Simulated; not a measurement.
# Charge state +2 of V_N in AlN (P6_3mc)

Aim: the structure, spin and electronic states of V_N in AlN (P6_3mc) with charge +2. The model is a cell of 72 host atoms with 1 N taken out.

Main program and level: unnamed code; plane-wave PAW DFT, r2SCAN; relaxation and single points of a defect supercell at fixed charge in a uniform background.

## (1) Starting point

The cell holds 71 atoms: 36 Al and 35 N. Its edges and angles: a = 9.320 Å, b = 9.320 Å, c = 9.957 Å, α = 90.0°, β = 90.0°, γ = 120.0°. It derives from AlN (space group P6_3mc). Nearest the centre at fractional (0.556, 0.444, 0.440): Al26 at 1.89 Å, Al57 at 1.89 Å, Al34 at 1.89 Å, Al33 at 1.90 Å, N63 at 3.07 Å, N32 at 3.07 Å, N28 at 3.07 Å, N59 at 3.07 Å. The cell carries charge +2.

Structure file:

```xyz
71
Lattice="9.3201 0.0000 0.0000 -4.6600 8.0714 0.0000 0.0000 0.0000 9.9571" Properties=species:S:1:pos:R:3 pbc="T T T"
Al    1.5533    0.8968    2.4853
Al    0.0000    1.7937    4.9746
N     1.5533    0.8968    4.3851
N     0.0000    1.7937    1.8958
Al    1.5533    0.8968    7.4639
Al    0.0000    1.7937    9.9532
N     1.5533    0.8968    9.3637
N     0.0000    1.7937    6.8744
Al    0.0000    3.5873    2.4853
Al   -1.5533    4.4841    4.9746
N     0.0000    3.5873    4.3851
N    -1.5533    4.4841    1.8958
Al    0.0000    3.5873    7.4639
Al   -1.5533    4.4841    9.9532
N     0.0000    3.5873    9.3637
N    -1.5533    4.4841    6.8744
Al   -1.5533    6.2778    2.4853
Al   -3.1067    7.1746    4.9746
N    -1.5533    6.2778    4.3851
N    -3.1067    7.1746    1.8958
Al   -1.5533    6.2778    7.4639
Al   -3.1067    7.1746    9.9532
N    -1.5533    6.2778    9.3637
N    -3.1067    7.1746    6.8744
Al    4.6600    0.8968    2.4853
Al    3.1067    1.7937    4.9746
N     4.6600    0.8968    4.3851
N     3.1067    1.7937    1.8958
Al    4.6600    0.8968    7.4639
Al    3.1067    1.7937    9.9532
N     4.6600    0.8968    9.3637
N     3.1067    1.7937    6.8744
Al    3.1067    3.5873    2.4853
Al    1.5533    4.4841    4.9746
N     1.5533    4.4841    1.8958
Al    3.1067    3.5873    7.4639
Al    1.5533    4.4841    9.9532
N     3.1067    3.5873    9.3637
N     1.5533    4.4841    6.8744
Al    1.5533    6.2778    2.4853
Al    0.0000    7.1746    4.9746
N     1.5533    6.2778    4.3851
N     0.0000    7.1746    1.8958
Al    1.5533    6.2778    7.4639
Al    0.0000    7.1746    9.9532
N     1.5533    6.2778    9.3637
N     0.0000    7.1746    6.8744
Al    7.7667    0.8968    2.4853
Al    6.2134    1.7937    4.9746
N     7.7667    0.8968    4.3851
N     6.2134    1.7937    1.8958
Al    7.7667    0.8968    7.4639
Al    6.2134    1.7937    9.9532
N     7.7667    0.8968    9.3637
N     6.2134    1.7937    6.8744
Al    6.2134    3.5873    2.4853
Al    4.6600    4.4841    4.9746
N     6.2134    3.5873    4.3851
N     4.6600    4.4841    1.8958
Al    6.2134    3.5873    7.4639
Al    4.6600    4.4841    9.9532
N     6.2134    3.5873    9.3637
N     4.6600    4.4841    6.8744
Al    4.6600    6.2778    2.4853
Al    3.1067    7.1746    4.9746
N     4.6600    6.2778    4.3851
N     3.1067    7.1746    1.8958
Al    4.6600    6.2778    7.4639
Al    3.1067    7.1746    9.9532
N     4.6600    6.2778    9.3637
N     3.1067    7.1746    6.8744
```

The host's dielectric constants go in as inputs: (4.48, 4.48, 4.71) for the electrons alone, (8.13, 8.13, 9.66) with the ions, from a response run on this crystal (DFPT, PBEsol) at that run's own cell.

The cell's shortest repeat is 9.3 Å.

The run is spin-polarised, with the moment locked to 1 μB.

## (2) Relaxing the atoms, r2SCAN

Each atom starts 0.05 Å or so off its site in a random direction: a symmetric start keeps its symmetry, and would miss off-centre moves and Jahn–Teller distortions. Forces are taken at one point at (¼, ¼, ¼). The cell holds 2 electrons fewer than the neutral one, with a uniform background that keeps it neutral on the whole. The electron count is odd, so at least one spin is unpaired; this run locks the moment at 1 μB.

File qp2_M1.relax/input.yaml:

```yaml
crystal:
  lattice:
    - [9.32008818, 9.0e-08, 0.0]
    - [-4.66004417, 8.07143309, 0.0]
    - [0.0, 0.0, 9.95712071]
  atoms:
    - { symbol: Al, position: [0.22222222, 0.11111111, 0.24960226] }
    - { symbol: Al, position: [0.11111111, 0.22222222, 0.49960226] }
    - { symbol: "N", position: [0.22222222, 0.11111111, 0.44039774] }
    - { symbol: "N", position: [0.11111111, 0.22222222, 0.19039774] }
    - { symbol: Al, position: [0.22222222, 0.11111111, 0.74960226] }
    - { symbol: Al, position: [0.11111111, 0.22222222, 0.99960226] }
    - { symbol: "N", position: [0.22222222, 0.11111111, 0.94039774] }
    - { symbol: "N", position: [0.11111111, 0.22222222, 0.69039774] }
    - { symbol: Al, position: [0.22222222, 0.44444444, 0.24960226] }
    - { symbol: Al, position: [0.11111111, 0.55555556, 0.49960226] }
    - { symbol: "N", position: [0.22222222, 0.44444444, 0.44039774] }
    - { symbol: "N", position: [0.11111111, 0.55555556, 0.19039774] }
    - { symbol: Al, position: [0.22222222, 0.44444444, 0.74960226] }
    - { symbol: Al, position: [0.11111111, 0.55555556, 0.99960226] }
    - { symbol: "N", position: [0.22222222, 0.44444444, 0.94039774] }
    - { symbol: "N", position: [0.11111111, 0.55555556, 0.69039774] }
    - { symbol: Al, position: [0.22222222, 0.77777778, 0.24960226] }
    - { symbol: Al, position: [0.11111111, 0.88888889, 0.49960226] }
    - { symbol: "N", position: [0.22222222, 0.77777778, 0.44039774] }
    - { symbol: "N", position: [0.11111111, 0.88888889, 0.19039774] }
    - { symbol: Al, position: [0.22222222, 0.77777778, 0.74960226] }
    - { symbol: Al, position: [0.11111111, 0.88888889, 0.99960226] }
    - { symbol: "N", position: [0.22222222, 0.77777778, 0.94039774] }
    - { symbol: "N", position: [0.11111111, 0.88888889, 0.69039774] }
    - { symbol: Al, position: [0.55555556, 0.11111111, 0.24960226] }
    - { symbol: Al, position: [0.44444444, 0.22222222, 0.49960226] }
    - { symbol: "N", position: [0.55555556, 0.11111111, 0.44039774] }
    - { symbol: "N", position: [0.44444444, 0.22222222, 0.19039774] }
    - { symbol: Al, position: [0.55555556, 0.11111111, 0.74960226] }
    - { symbol: Al, position: [0.44444444, 0.22222222, 0.99960226] }
    - { symbol: "N", position: [0.55555556, 0.11111111, 0.94039774] }
    - { symbol: "N", position: [0.44444444, 0.22222222, 0.69039774] }
    - { symbol: Al, position: [0.55555556, 0.44444444, 0.24960226] }
    - { symbol: Al, position: [0.44444444, 0.55555556, 0.49960226] }
    - { symbol: "N", position: [0.44444444, 0.55555556, 0.19039774] }
    - { symbol: Al, position: [0.55555556, 0.44444444, 0.74960226] }
    - { symbol: Al, position: [0.44444444, 0.55555556, 0.99960226] }
    - { symbol: "N", position: [0.55555556, 0.44444444, 0.94039774] }
    - { symbol: "N", position: [0.44444444, 0.55555556, 0.69039774] }
    - { symbol: Al, position: [0.55555556, 0.77777778, 0.24960226] }
    - { symbol: Al, position: [0.44444444, 0.88888889, 0.49960226] }
    - { symbol: "N", position: [0.55555556, 0.77777778, 0.44039774] }
    - { symbol: "N", position: [0.44444444, 0.88888889, 0.19039774] }
    - { symbol: Al, position: [0.55555556, 0.77777778, 0.74960226] }
    - { symbol: Al, position: [0.44444444, 0.88888889, 0.99960226] }
    - { symbol: "N", position: [0.55555556, 0.77777778, 0.94039774] }
    - { symbol: "N", position: [0.44444444, 0.88888889, 0.69039774] }
    - { symbol: Al, position: [0.88888889, 0.11111111, 0.24960226] }
    - { symbol: Al, position: [0.77777778, 0.22222222, 0.49960226] }
    - { symbol: "N", position: [0.88888889, 0.11111111, 0.44039774] }
    - { symbol: "N", position: [0.77777778, 0.22222222, 0.19039774] }
    - { symbol: Al, position: [0.88888889, 0.11111111, 0.74960226] }
    - { symbol: Al, position: [0.77777778, 0.22222222, 0.99960226] }
    - { symbol: "N", position: [0.88888889, 0.11111111, 0.94039774] }
    - { symbol: "N", position: [0.77777778, 0.22222222, 0.69039774] }
    - { symbol: Al, position: [0.88888889, 0.44444444, 0.24960226] }
    - { symbol: Al, position: [0.77777778, 0.55555556, 0.49960226] }
    - { symbol: "N", position: [0.88888889, 0.44444444, 0.44039774] }
    - { symbol: "N", position: [0.77777778, 0.55555556, 0.19039774] }
    - { symbol: Al, position: [0.88888889, 0.44444444, 0.74960226] }
    - { symbol: Al, position: [0.77777778, 0.55555556, 0.99960226] }
    - { symbol: "N", position: [0.88888889, 0.44444444, 0.94039774] }
    - { symbol: "N", position: [0.77777778, 0.55555556, 0.69039774] }
    - { symbol: Al, position: [0.88888889, 0.77777778, 0.24960226] }
    - { symbol: Al, position: [0.77777778, 0.88888889, 0.49960226] }
    - { symbol: "N", position: [0.88888889, 0.77777778, 0.44039774] }
    - { symbol: "N", position: [0.77777778, 0.88888889, 0.19039774] }
    - { symbol: Al, position: [0.88888889, 0.77777778, 0.74960226] }
    - { symbol: Al, position: [0.77777778, 0.88888889, 0.99960226] }
    - { symbol: "N", position: [0.88888889, 0.77777778, 0.94039774] }
    - { symbol: "N", position: [0.77777778, 0.88888889, 0.69039774] }
  host:
    repeats: [3, 3, 2]
    atoms:
      - { symbol: Al, position: [0.66666667, 0.33333333, 0.49920451] }
      - { symbol: Al, position: [0.33333333, 0.66666667, 0.99920451] }
      - { symbol: "N", position: [0.66666667, 0.33333333, 0.88079549] }
      - { symbol: "N", position: [0.33333333, 0.66666667, 0.38079549] }
total_charge: 2
basis:
  ecutwfc: 500
  xc_grid: 2
hamiltonian:
  xc: r2scan
kpoints:
  mp_grid: { grid: [1, 1, 1], shift: [0.25, 0.25, 0.25] }
magnetization:
  spin_polarized: true
  initial_magnetization: 1
  spin_locking: { lock_magnetization: hard }
scf:
  occupations: { method: fixed }
  max_iter: 60
output:
  forces: true
  charged_corrections:
    epsilon: [4.48, 4.48, 4.71]
    static_epsilon: [8.13, 8.13, 9.66]
    defect_position: [0.555556, 0.444444, 0.440398]
relax:
  f_tol: 0.02
  max_steps: 80
  random_displacement: { amplitude: 0.05, seed: 6719 }
checkpoint:
  write: "../qp2_M1.relax.run"
  compress: false
  write_wavefunctions: true
  write_every: 100000
```

On the command line:

```console
$ dft run input.yaml --threads 4 --pin off --max-ram 7536MiB --backend cpu --events-out ev --progress --plain --runs-dir out
```

Numbers of over 12 decimals in the logs are rounded to 6 here.

Log:

```text
[... repeated set-up lines and file paths are left out, and long positions are rounded to six places ...]
Warning: This run holds its total moment fixed (magnetization.spin_locking.lock_magnetization: hard) and mixes its density by anderson or broyden (scf.mixing.algorithm, typed or taken by auto). [...]
Engine: dft, aarch64-unknown-linux-gnu
Pseudopotentials: kind: paw
Pseudopotential: Al, paw, valence charge 3, recommended cutoff 500 eV (meta_gga), Al.paw
Pseudopotential: N, paw, valence charge 5, recommended cutoff 500 eV (meta_gga), N.paw
Functional definition: r2SCAN
  parameter k0 = 0.174
  parameter k1 = 0.065
  parameter a1 = 4.9479
  exchange = r2scan_x(k0 = k0, k1 = k1, a1 = a1)
  correlation = r2scan_c
Crystal: 71 atoms, lattice volume = 749.039 Å³
Basis set: ecut = 500 eV, 18913 PW (Γ), exchange–correlation on 144×144×150 points (8 copies of the dense FFT grid, shifted against one another)
Bands: 212, of which v1, the nominal top of the filled ones, is band 141 counted from 1 (140 counted from 0)
Symmetry: 1 space group operations
k-points: 1
Non-local potential: Al, projectors of the file, l = 0: 2, l = 1: 2, l = 2: 1
Non-local potential: N, projectors of the file, l = 0: 2, l = 1: 2, l = 2: 1
PAW form: soft (Blöchl's): semilocal exchange-correlation on the pseudo side does not see the compensation charge
PAW frozen core: Al, regenerated for the run's functional (the file was generated under x = pbe(κ = 0.804, μ = 0.219515), c = pbe(β = 0.066725))
PAW frozen core: N, regenerated for the run's functional (the file was generated under x = pbe(κ = 0.804, μ = 0.219515), c = pbe(β = 0.066725))
PAW one-centre angular grid: Al, 302 points (default); XC on 160 Gauss nodes
PAW one-centre angular grid: N, 302 points (default); XC on 160 Gauss nodes
Initial density: superposition of atomic densities (chi_scale 0.1, normalization cell, long waves kept (reshape's long-wave potential 0.20 eV rms))
Starting moments: Σ|m| = 1 μB on 71 of 71 sites
Initial wavefunctions: pseudopotential atomic-orbital guess
Functional: x = r2scan, c = r2scan; τ floored in thin density (d = 2e-4 eV/Å³)
SCF iter   1: F=—  HF=-33093.620331 eV  |F-HF|=—  |Δ(HF+E_count)|=         —  Δρ=7.12e-2 (↑7.04e-2 ↓7.12e-2)  dr2=1.91e2  dr2_τ=5.34e0  dr2_m=6.25e-2  M=1.000 μB ∫|m|=1.010 μB  β_m=1.20  ethr=3.10e-3  ⟨swp⟩=4.0  Hψ=1326  notcnv=0  defer=136
preconditioner: auto → Resta (q_TF=auto, 2.317 Å⁻¹)  ε∞=3.3  [insulator: Δε(μ)=2.336 eV  Ē_g=15.149 eV  n_scr=144 (ndim 8)  ℏωp=22.7 eV  f_vac=0.000  ε∞_Penn≈3.3]
spin=Collinear: Resta preconditioning applied to the charge; magnetization (m = ρ↑ − ρ↓) channel mixes plain (no charge-response kernel on spin).
SCF iter   2: F=—  HF=-33054.951784 eV  |F-HF|=—  |Δ(HF+E_count)|=    3.87e1  Δρ=3.56e-2 (↑3.56e-2 ↓3.53e-2)  dr2=4.97e1  dr2_τ=4.82e-1  dr2_m=1.77e-3  M=1.000 μB ∫|m|=1.077 μB  β_m=1.20  ethr=3.10e-3  ⟨swp⟩=3.0  Hψ=735  notcnv=0  defer=137  κ⁻¹=1.0e0(r=1)
SCF iter   3: F=—  HF=-33049.229089 eV  |F-HF|=—  |Δ(HF+E_count)|=    5.72e0  Δρ=1.77e-2 (↑1.77e-2 ↓1.77e-2)  dr2=5.85e0  dr2_τ=6.43e-2  dr2_m=1.74e-3  M=1.000 μB ∫|m|=1.126 μB  β_m=1.20  ethr=3.10e-3  ⟨swp⟩=3.0  Hψ=660  notcnv=0  defer=136  κ⁻¹=6.2e-2(r=2)
SCF iter   4: F=—  HF=-33049.861011 eV  |F-HF|=—  |Δ(HF+E_count)|=   6.32e-1  Δρ=1.22e-2 (↑1.20e-2 ↓1.22e-2)  dr2=2.27e0  dr2_τ=3.32e-2  dr2_m=2.42e-3  M=1.000 μB ∫|m|=1.144 μB  β_m=1.20  ethr=2.08e-3  ⟨swp⟩=2.0  Hψ=446  notcnv=0  defer=137  κ⁻¹=5.5e-3(r=3)
SCF iter   5: F=—  HF=-33050.188733 eV  |F-HF|=—  |Δ(HF+E_count)|=   3.28e-1  Δρ=4.51e-3 (↑1.89e-3 ↓4.51e-3)  dr2=8.05e-1  dr2_τ=2.33e-3  dr2_m=1.98e-2  M=1.000 μB ∫|m|=1.259 μB  β_m=1.20  ethr=8.07e-4  ⟨swp⟩=2.5  Hψ=510  notcnv=0  defer=136  κ⁻¹=3.2e-4(r=4)
SCF iter   6: F=—  HF=-33050.101019 eV  |F-HF|=—  |Δ(HF+E_count)|=   8.77e-2  Δρ=4.80e-3 (↑1.90e-3 ↓4.80e-3)  dr2=7.72e-1  dr2_τ=3.80e-3  dr2_m=3.02e-2  M=1.000 μB ∫|m|=1.310 μB  β_m=1.20  ethr=2.87e-4  ⟨swp⟩=2.5  Hψ=580  notcnv=0  defer=139  κ⁻¹=7.7e-5(r=5)
SCF iter   7: F=—  HF=-33050.141581 eV  |F-HF|=—  |Δ(HF+E_count)|=   4.06e-2  Δρ=4.94e-3 (↑1.83e-3 ↓4.94e-3)  dr2=8.13e-1  dr2_τ=3.87e-3  dr2_m=3.22e-2  M=1.000 μB ∫|m|=1.293 μB  β_m=1.20  ethr=2.75e-4  ⟨swp⟩=2.0  Hψ=474  notcnv=0  defer=138  κ⁻¹=5.7e-6(r=6)
SCF iter   8: F=—  HF=-33049.871726 eV  |F-HF|=—  |Δ(HF+E_count)|=   2.70e-1  Δρ=9.05e-3 (↑1.79e-3 ↓9.05e-3)  dr2=2.34e0  dr2_τ=2.78e-1  dr2_m=1.37e-1  M=1.000 μB ∫|m|=1.506 μB  β_m=1.20  ethr=2.75e-4  ⟨swp⟩=3.5  Hψ=795  notcnv=0  defer=139  κ⁻¹=5.1e-6(r=7)
SCF iter   9: F=—  HF=-33050.051149 eV  |F-HF|=—  |Δ(HF+E_count)|=   1.79e-1  Δρ=2.67e-3 (↑1.40e-3 ↓2.67e-3)  dr2=1.90e-1  dr2_τ=1.10e-3  dr2_m=1.03e-2  M=1.000 μB ∫|m|=1.252 μB  β_m=1.20  ethr=2.75e-4  ⟨swp⟩=3.5  Hψ=699  notcnv=0  defer=138  κ⁻¹=3.3e-6(r=8)
SCF iter  10: F=—  HF=-33050.125498 eV  |F-HF|=—  |Δ(HF+E_count)|=   7.43e-2  Δρ=1.99e-3 (↑8.04e-4 ↓1.99e-3)  dr2=1.06e-1  dr2_τ=6.69e-4  dr2_m=5.27e-3  M=1.000 μB ∫|m|=1.172 μB  β_m=1.20  ethr=6.75e-5  ⟨swp⟩=3.0  Hψ=587  notcnv=0  defer=139  κ⁻¹=7.7e-6(r=8)
[...]
relax step   9: F+E_penalty+E_count = -33053.55313976 eV  Δ(F+E_penalty+E_count) = -7.108e-8 eV  max|allowed force component| = 3.485e-3 eV/Å  Δτ_max = 0.0000 Å  (3 SCF iters, accepted)
NSCF: frozen V_eff on 1 k-points
the band table was solved once a step of the walk had ended and its energy, with any forces and stress, was formed, with the checks that follow a solve (2358 applications of the Hamiltonian). They found nothing against the state; [...]
iter 1 solved again at ethr=4.24e-12 eV; its pass at ethr=3.10e-3 eV (dr2=1.19e-8 eV) is discarded
SCF iter   1: F=—  HF=-33053.553140 eV  |F-HF|=—  |Δ(HF+E_count)|=         —  Δρ=6.14e-7 (↑6.11e-7 ↓6.14e-7)  dr2=1.19e-8  dr2_τ=1.65e-10  dr2_m=5.57e-11  M=1.000 μB ∫|m|=1.101 μB  β_m=1.20  ethr=4.24e-12  ⟨swp⟩=1.0  Hψ=1178  notcnv=0
SCF iter   2: F=-33053.553140 eV  HF=-33053.553140 eV  |F-HF|=2.05e-9  |Δ(HF+E_count)|=   2.05e-9  Δρ=4.55e-7 (↑4.55e-7 ↓4.55e-7)  dr2=6.67e-9  dr2_τ=4.10e-11  dr2_m=2.22e-12  M=1.000 μB ∫|m|=1.101 μB  ethr=4.24e-12  ⟨swp⟩=2.0  Hψ=713  notcnv=0
SCF 10 converged in 2 iterations: F = -33053.553140 eV  dr2 = 6.67e-9
NSCF: frozen V_eff on 1 k-points
the band table was solved once a step of the walk had ended and its energy, with any forces and stress, was formed, with the checks that follow a solve (1522 applications of the Hamiltonian). They found nothing against the state; [...]
SCF converged after 2 iterations
Stability not checked: this state was not tested for a lower state beside it, because the mixer in use, unlike msr1, does not test its closes by its own steps (another_mixer; see scf.mixing.algorithm and scf.lower_state_search)
Magnetization: 1.0000 μB (141.0000 up, 140.0000 down)
Absolute magnetization: 1.1056 μB (∫|ρ↑−ρ↓|, with the PAW one-centre terms)
Spin contamination: 0.0037 ħ² per cell (⟨S²⟩ above its minimum at these occupations)
Per-site moments (μB) at R_I (Å): [(-8.950344452984223e-5, 0.772538), (1.10314930477367e-5, 0.776578), (0.029822, 0.757238), [... 68 left out ...]
Free energy (F): -33053.553140 eV
Harris-Foulkes:  -33053.553140 eV  (|F-HF|=2.05e-9)
Internal energy: -33053.553140 eV  (E = F + TS)
E sigma→0 (E₀):  -33053.553140 eV
Fermi energy:    7.342921 (↑ 7.342921, ↓ 6.576508) eV
--- Per-component energies (eV) ---
  E_band       = 372.313434
  E_kinetic    = 5617.592110
  E_local      = -8216.424467  (includes V_loc(G=0)·N_el)
  E_nonlocal   = 1907.030826
  E_hartree    = 2921.142047
  E_xc         = -3479.174735
  E_vxc        = -4177.565006  (∫ρ·V_xc dr)
  E_paw        = -21557.620295  (= ΣΔE_a)
  E_vpaw       = -824.787440  (= ΣTr[D̂ρ^β])
  E_aug_tail   = 0.000659  (compensation charges beyond the density's cutoff)
  E_vtau       = 224.182446  (kinetic-family band-sum trace: ∫τ·v_τ [+ j·A + Jᵃ·Aᵃ] dr)
  E_ewald      = -10242.900634
  E_core_change = -3.198650  (= ΣΔE_core)
  E_smearing   = -0.000000  (= −TS)
  E_closure    = 0.000000  (closes the sum)
  E_deformation_potential = 34.191735  (in the stress; not in F)
  Σ components = -33053.553140   (vs F -33053.553140, Δ=0.00e0)
--- Forces (eV/Å), atoms counted from 1 ---
  atom   1  Al     0.00086585     0.00236340     0.00002561
  atom   2  Al    -0.00045639    -0.00038653    -0.00123952
  [... 23 atoms left out ...]
  atom  26  Al     0.00021253    -0.00060283    -0.00054503
  [... 1 atom left out ...]
  atom  28  N      0.00000574     0.00070993     0.00101004
  [... 3 atoms left out ...]
  atom  32  N     -0.00005148     0.00027880    -0.00043332
  atom  33  Al    -0.00020316    -0.00034367    -0.00367679
  atom  34  Al    -0.00176750     0.00113014     0.00050717
  atom  35  N      0.00095254    -0.00024086     0.00043303
  [... 3 atoms left out ...]
  atom  39  N      0.00070445    -0.00082068    -0.00106426
  [... 17 atoms left out ...]
  atom  57  Al     0.00248651     0.00139748     0.00144167
  [... 1 atom left out ...]
  atom  59  N     -0.00059371    -0.00034736     0.00032354
  [... 3 atoms left out ...]
  atom  63  N     -0.00111323    -0.00049950    -0.00123028
  [... 8 atoms left out ...]
  max |Σ_I F_I| component: 1.37e-2 eV/Å
--- Charged-cell corrections in eV (Makov–Payne, q = +2.000 e, ε = [8.130, 8.130, 9.660]) ---
  F (periodic)     = -33053.553140  (uncorrected; the corrections below are reported, never added to it)
  E_corr1          = +1.052475  (monopole, q²α_M/2ε̄L, of the cell on which ε is isotropic)
  F Makov-Payne    = -33052.500665  (F + E_corr1; no measured alignment; for a localised charge, not one spread in a band: unchecked)
  no potential alignment in this run, which stands beside a crystal: run the host's input off dft write-host-input, and read the two finished runs by dft place-levels (neither reads a slab, a wire or a sheet, whose cell leaves a vacuum)
--- Band table (eV) ---
  k-point 0 ↑: bands = ["-8.8473", "-8.5733", "-8.5141", "-8.3933", [... 204 left out ...] "17.6316", "17.6643", "17.6801", "17.7399"]
  k-point 0 ↓: bands = ["-8.8304", "-8.5532", "-8.5004", "-8.3739", [... 204 left out ...] "17.6361", "17.6699", "17.6860", "17.7490"]
--- Relaxed structure (9 steps of the walk, 9 accepted, 0 SCFs on fresh bases) ---
  F+E_penalty+E_count = -33053.55313976 eV   max|allowed force component| = 3.485e-3 eV/Å
  atoms:
    - { symbol: Al, position: [0.220807, 0.110991, 0.248232] }
    - { symbol: Al, position: [0.109799, 0.221750, 0.500545] }
    [... 23 atoms left out ...]
    - { symbol: Al, position: [0.433489, 0.200566, 0.506630] }
    [... 1 atom left out ...]
    - { symbol: N, position: [0.443564, 0.220230, 0.189741] }
    [... 3 atoms left out ...]
    - { symbol: N, position: [0.445170, 0.223474, 0.691282] }
    - { symbol: Al, position: [0.555736, 0.444846, 0.209090] }
    - { symbol: Al, position: [0.433848, 0.566738, 0.506710] }
    - { symbol: N, position: [0.443616, 0.556907, 0.189533] }
    [... 3 atoms left out ...]
    - { symbol: N, position: [0.445258, 0.555342, 0.691447] }
    [... 17 atoms left out ...]
    - { symbol: Al, position: [0.799930, 0.567035, 0.506612] }
    [... 1 atom left out ...]
    - { symbol: N, position: [0.780345, 0.557024, 0.189744] }
    [... 3 atoms left out ...]
    - { symbol: N, position: [0.777098, 0.555370, 0.691297] }
    [... 8 atoms left out ...]
```

Run time: 4.1 min. Hardware: 4 threads of Arm Neoverse V1, shared host; peak memory 2.6 GiB.

[end of part 1 of 2]

[Logs are printed without paths, hosts, clocks, repeated set-up lines and the standing remarks that a program may print on its own settings, such as how far it seeks lower states.]

[Hosts, paths, dates, database ids (printed as entryN), source tags and the programs' standing remarks are cut or masked in the printed files.]

[A defect's name tells the site on which it was built; relaxed atoms can leave that site.]

[For some hosts the program warned that the k-mesh of the response run may be too coarse for force constants and the static dielectric constant; such warnings are not shown here.]
